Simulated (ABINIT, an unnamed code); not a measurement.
**TePb (Fm-3m): G0W0 with ABINIT, start to end**

Wanted: ground state, empty states, screening and self-energy for TePb (Fm-3m).

Calculated with ABINIT 10.8.3; LDA and many-body steps on it, plane waves.

**The experiments to reproduce.**

- Gap 0.19 eV: direct gap at L; earlier experiment (Expt. column of Table 1); 4 K; bulk crystal (literature value) (quoted in “Electronic band structure of epitaxial PbTe (111) thin films observed by angle-resolved photoemission spectroscopy”, 2017, arxiv:1704.07516).

- Gap 0.37 eV: thermally activated gap from Seebeck maximum; Seebeck coefficient maximum; bulk crystal (Bridgman-grown p-type crystal, maximum near 450-500 K) (“Site-Specific Contributions to the Band Inversion in a Topological Crystalline Insulator”, 2015, arxiv:1506.06328).

- Gap 0.32 eV: direct gap at L; earlier experiment (Expt. column of Table 1); 300 K; bulk crystal (literature value) (quoted in “Electronic band structure of epitaxial PbTe (111) thin films observed by angle-resolved photoemission spectroscopy”, 2017, arxiv:1704.07516).

## (1) The structure

It takes space group Fm-3m (No. 225, cubic). The conventional cell has a = 6.462 Å, b = 6.462 Å, c = 6.462 Å, α = 90.00°, β = 90.00°, γ = 90.00°. Nearest to Te lie 6 Pb at 3.23 Å. Nearest to Pb lie 6 Te at 3.23 Å. Farther neighbours and most contacts between anions are not listed.

The cell and positions come from the Crystallography Open Database and are kept as given unless a step says otherwise. Spin-orbit coupling is left out unless a step names it.

## (2) Ground state

This step: ABINIT 10.8.3; DFT, LDA, plane waves, norm-conserving pseudopotentials.

The ground-state density comes first.

run.abi

```
acell 3*1.0 Angstrom
rprim 
  -0.000000000000 3.231000000000 3.231000000000
  3.231000000000 0.000000000000 3.231000000000
  3.231000000000 3.231000000000 0.000000000000
ntypat 2
znucl 52 82
natom 2
typat 1 2
xred 
  0.500000000000 0.500000000000 0.500000000000
  0.000000000000 0.000000000000 0.000000000000
pp_dirpath "pseudos"
pseudos "Te.upf, Pb.upf"
ecut 39
ngkpt 6 6 6
nshiftk 1
shiftk 0 0 0
kptopt 1
chksymbreak 0
nband 28
occopt 1
tolvrs 1e-10
nstep 60
prtwf 0
optforces 0
optstress 0
indata_prefix "in"
outdata_prefix "out"
tmpdata_prefix "tmp"
```

On the command line:

```
OMP_NUM_THREADS=1 mpirun -n 4 abinit run.abi > log
```

Numbers of over 12 decimals in the logs are rounded to 6 here.

The log of the run:

```text
.Version 10.8.3 of ABINIT. v10.8.2 released Aug 2026.

 Symmetries : space group Fm -3 m (#225); Bravais cF (face-center cubic)
================================================================================
 Values of the parameters that define the memory need of the present run
     intxc =       0    ionmov =       0      iscf =       7    lmnmax =       6
     lnmax =       6     mgfft =      50  mpssoang =       3    mqgrid =    3001
     natom =       2  nloc_mem =       1    nspden =       1   nspinor =       1
    nsppol =       1      nsym =      48    n1xccc =    2501    ntypat =       2
    occopt =       1   xclevel =       1
-    mband =          28        mffmem =           1         mkmem =           4
       mpw =        5330          nfft =      125000          nkpt =          16
================================================================================
  Rough estimation (10% accuracy) of disk space for files :
================================================================================

--------------------------------------------------------------------------------
------------- Echo of variables that govern the present computation ------------
--------------------------------------------------------------------------------
 -outvars: echo values of preprocessed input variables --------
            acell      1.8897261259E+00  1.8897261259E+00  1.8897261259E+00 Bohr

      chksymbreak           0
             ecut      3.90000000E+01 Hartree
-          fftalg         312

              ixc       -1012
              kpt      0.00000000E+00  0.00000000E+00  0.00000000E+00
                       1.66666667E-01  0.00000000E+00  0.00000000E+00
                       3.33333333E-01  0.00000000E+00  0.00000000E+00
                       5.00000000E-01  0.00000000E+00  0.00000000E+00
                       1.66666667E-01  1.66666667E-01  0.00000000E+00
                       3.33333333E-01  1.66666667E-01  0.00000000E+00
                       5.00000000E-01  1.66666667E-01  0.00000000E+00
                      -3.33333333E-01  1.66666667E-01  0.00000000E+00
                      -1.66666667E-01  1.66666667E-01  0.00000000E+00
   [... 5 further rows ...]
                      -3.33333333E-01  3.33333333E-01  1.66666667E-01
                      -3.33333333E-01  5.00000000E-01  1.66666667E-01
         kptrlatt        6    0    0      0    6    0      0    0    6
          kptrlen      5.18086259E+01
P           mkmem           4
            natom           2
            nband          28
            ngfft          50      50      50
             nkpt          16
            nstep          60
             nsym          48
           ntypat           2
              occ      2.000000  2.000000  2.000000  2.000000  2.000000  2.000000
                       2.000000  2.000000  2.000000  2.000000  2.000000  2.000000
                       2.000000  2.000000  2.000000  2.000000  2.000000  2.000000
                       2.000000  2.000000  2.000000  2.000000  2.000000  0.000000
                       0.000000  0.000000  0.000000  0.000000
        optforces           0
        optstress           0
            prtwf           0
            rprim     -0.0000000000E+00  3.2310000000E+00  3.2310000000E+00
[...]
spgroup         225

           tolvrs      1.00000000E-10

             xred      5.0000000000E-01  5.0000000000E-01  5.0000000000E-01
[...]
znucl       52.00000   82.00000

================================================================================

 chkinp: Checking input parameters for consistency.

================================================================================
== DATASET  1 ==================================================================
-   mpi_nproc: 4, omp_nthreads: 1 (-1 if OMP is not activated)

--- !DatasetInfo
iteration_state: {dtset: 1, }
dimensions: {natom: 2, nkpt: 16, mband: 28, nsppol: 1, nspinor: 1, nspden: 1, mpw: 5330, }
cutoff_energies: {ecut:  39.0, pawecutdg:  -1.0, }
electrons: {nelect:   4.60000000E+01, charge:   0.00000000E+00, occopt:   1.00000000E+00, tsmear:   1.00000000E-02, }

 Real(R)+Recip(G) space primitive vectors, cartesian coordinates (Bohr,Bohr^-1):
 R(1)=  0.0000000  6.1057051  6.1057051  G(1)= -0.0818906  0.0818906  0.0818906
 R(2)=  6.1057051  0.0000000  6.1057051  G(2)=  0.0818906 -0.0818906  0.0818906
 R(3)=  6.1057051  6.1057051  0.0000000  G(3)=  0.0818906  0.0818906 -0.0818906
 Unit cell volume ucvol=  4.5523692E+02 bohr^3
 Angles (23,13,12)=  6.00000000E+01  6.00000000E+01  6.00000000E+01 degrees

 getcut: wavevector=  0.0000  0.0000  0.0000  ngfft=  50  50  50
         ecut(hartree)=     39.000   => boxcut(ratio)=   2.06061

--- Pseudopotential description ------------------------------------------------
- Te Generated using ONCVPSP code by D. R. Hamann
- 52.00000  24.00000  180309                  znucl, zion, pspdat
12 -1012 2 -1 1278                            pspcod,pspxc,lmax,lloc,mmax
     nproj     2     2     2
  pspatm : epsatm=   29.40961451
         --- l  ekb(1:nproj) -->
[...]
pspatm: atomic psp has been read  and splines computed

- Pb Generated using ONCVPSP code by D. R. Hamann
- 82.00000  22.00000  180309                  znucl, zion, pspdat
12 -1012 2 -1 1638                            pspcod,pspxc,lmax,lloc,mmax
     nproj     2     2     2
  pspatm : epsatm=   27.30978712
         --- l  ekb(1:nproj) -->
[...]
2    3.349308    0.414357
 pspatm: atomic psp has been read  and splines computed

   2.60909248E+03                                ecore*ucvol(ha*bohr**3)
--------------------------------------------------------------------------------

_setup2: Arith. and geom. avg. npw (full set) are    5295.940    5295.913

================================================================================

--- !BeginCycle
iteration_state: {dtset: 1, }
solver: {iscf: 7, nstep: 60, nline: 4, wfoptalg: 0, }
tolerances: {tolvrs: 1.00E-10, }

     iter   Etot(hartree)      deltaE(h)  residm     vres2
 ETOT  1  -490.15396704800    -4.902E+02 4.447E-01 9.379E+01
 ETOT  2  -490.68473341657    -5.308E-01 8.852E-03 3.630E+01
 ETOT  3  -490.69274947176    -8.016E-03 8.738E-04 5.342E-01
 ETOT  4  -490.69288634358    -1.369E-04 1.230E-02 1.404E-02
 ETOT  5  -490.69288781577    -1.472E-06 3.184E-04 2.762E-03
 ETOT  6  -490.69288849777    -6.820E-07 4.971E-04 3.385E-05
 ETOT  7  -490.69288850761    -9.841E-09 3.454E-05 2.454E-06
 ETOT  8  -490.69288850828    -6.715E-10 3.579E-05 6.606E-08
 ETOT  9  -490.69288850831    -2.939E-11 5.119E-05 3.499E-10
 ETOT 10  -490.69288850832    -3.809E-12 7.592E-05 2.509E-12

 At SCF step   10       vres2   =  2.51E-12 < tolvrs=  1.00E-10 =>converged.

--- !ResultsGS
iteration_state: {dtset: 1, }
comment   : Summary of ground state results
lattice_vectors:
- [ -0.0000000,   6.1057051,   6.1057051, ]
- [  6.1057051,   0.0000000,   6.1057051, ]
- [  6.1057051,   6.1057051,   0.0000000, ]
lattice_lengths: [   8.63477,    8.63477,    8.63477, ]
lattice_angles: [ 60.000,  60.000,  60.000, ] # degrees, (23, 13, 12)
lattice_volume:   4.5523692E+02
convergence: {deltae: -3.809E-12, res2:  2.509E-12, residm:  7.592E-05, diffor:  0.000E+00, }
etotal    :  -4.90692889E+02
entropy   :   0.00000000E+00
fermie    :   2.51159655E-01
cartesian_stress_tensor: null
pressure_GPa: null
xred      :
- [  5.0000E-01,   5.0000E-01,   5.0000E-01, Te]
- [  0.0000E+00,   0.0000E+00,   0.0000E+00, Pb]
cartesian_forces: null
force_length_stats: {min: null, max: null, mean: null, }

 Integrated electronic density in atomic spheres:
 ------------------------------------------------
 Atom  Sphere_radius  Integrated_density
    1        2.00000         19.95612889
    2        2.00000         18.01012484
================================================================================

 ----iterations are completed or convergence reached----

 Mean square residual over all n,k,spin=   18.451E-08; max=  75.921E-06
 reduced coordinates (array xred) for    2 atoms
       0.500000000000      0.500000000000      0.500000000000
       0.000000000000      0.000000000000      0.000000000000
 rms dE/dt=  0.0000E+00; max dE/dt=  0.0000E+00; dE/dt below (all hartree)
    1       0.000000000000      0.000000000000      0.000000000000
    2       0.000000000000      0.000000000000      0.000000000000

 cartesian coordinates (angstrom) at end:
    1      3.231000     3.231000     3.231000
    2      0.000000     0.000000     0.000000
 length scales=  1.889726125908  1.889726125908  1.889726125908 bohr
              =  1.000000000000  1.000000000000  1.000000000000 angstroms
 prteigrs : about to open file out_EIG
 Fermi (or HOMO) energy (hartree) =   0.25116   Average Vxc (hartree)=  -0.37390
 Eigenvalues (hartree) for nkpt=  16  k points:
 kpt#   1, nband= 28, wtk=  0.00463, kpt=  0.0000  0.0000  0.0000 (reduced coord)
  -5.56893   -4.88153   -3.73833   -3.73833   -3.73833   -2.73328   -2.73328   -2.73328
  -1.07269   -1.07269   -1.07242   -1.07242   -1.07242   -0.35901   -0.35901   -0.35852
  -0.35852   -0.35852   -0.19195    0.04047    0.20289    0.20289    0.20289    0.39897
   0.39897    0.39897    0.46703    0.46703
 prteigrs : prtvol=0 or 1, do not print more k-points.

--- !EnergyTerms
iteration_state     : {dtset: 1, }
comment             : Components of total free energy in Hartree
kinetic             :  1.53226653317985E+02
hartree             :  1.59316977287868E+02
xc                  : -7.02981464667028E+01
Ewald energy        : -2.46110466109424E+02
psp_core            :  5.73128493848580E+00
local_psp           : -4.90274560570701E+02
non_local_psp       : -2.28463090582896E+00
total_energy        : -4.90692888508318E+02
total_energy_eV     : -1.33524337173559E+04
band_energy         : -7.33288666893911E+01

== END DATASET(S) ==============================================================
================================================================================

 -outvars: echo values of variables after computation  --------
           etotal     -4.9069288851E+02
            nband          28
             nkpt          16
          spgroup         225
 [... the other variables as echoed above ...]

 Calculation completed.
```

Elapsed: 21 s, on 4 MPI ranks of Intel Xeon Platinum 8488C (Sapphire Rapids), shared host; peak memory 0.41 GiB; 83 s of CPU time.

Numbers from this step:

```
total energy               : -13352.4337 eV
gap                        : 0.6539 eV
k of the valence top       : 0.5, 0, 0
k of the conduction bottom : 0.5, 0, 0
least direct gap           : 0.6539 eV
```

The gap is direct, at (0.500, 0.000, 0.000).

(Part 1 of 3 ends here.)

[Paths, hosts, dates, memory and timing lines, banners, echoed tables and standing remarks are left out of the program output.]

[Logs are printed without paths, hosts, clocks, repeated set-up lines and the standing remarks that a program may print on its own settings, such as how far it seeks lower states.]

[Runs of the session that timed out or met a known fault of the program may be left out.]

[Hosts, paths, dates, database ids (printed as entryN), source tags and the programs' standing remarks are cut or masked in the printed files.]

[G0W0 gaps are taken among the corrected bands and points alone; a level outside them can change the order at an edge.]

[Where the unnamed code stands beside ABINIT at settings called matched, ABINIT's density can come from a denser mesh and the files from another edition; pairs whose starting gaps differed by over 0.03 eV were left out, so agreement reads better than it is.]
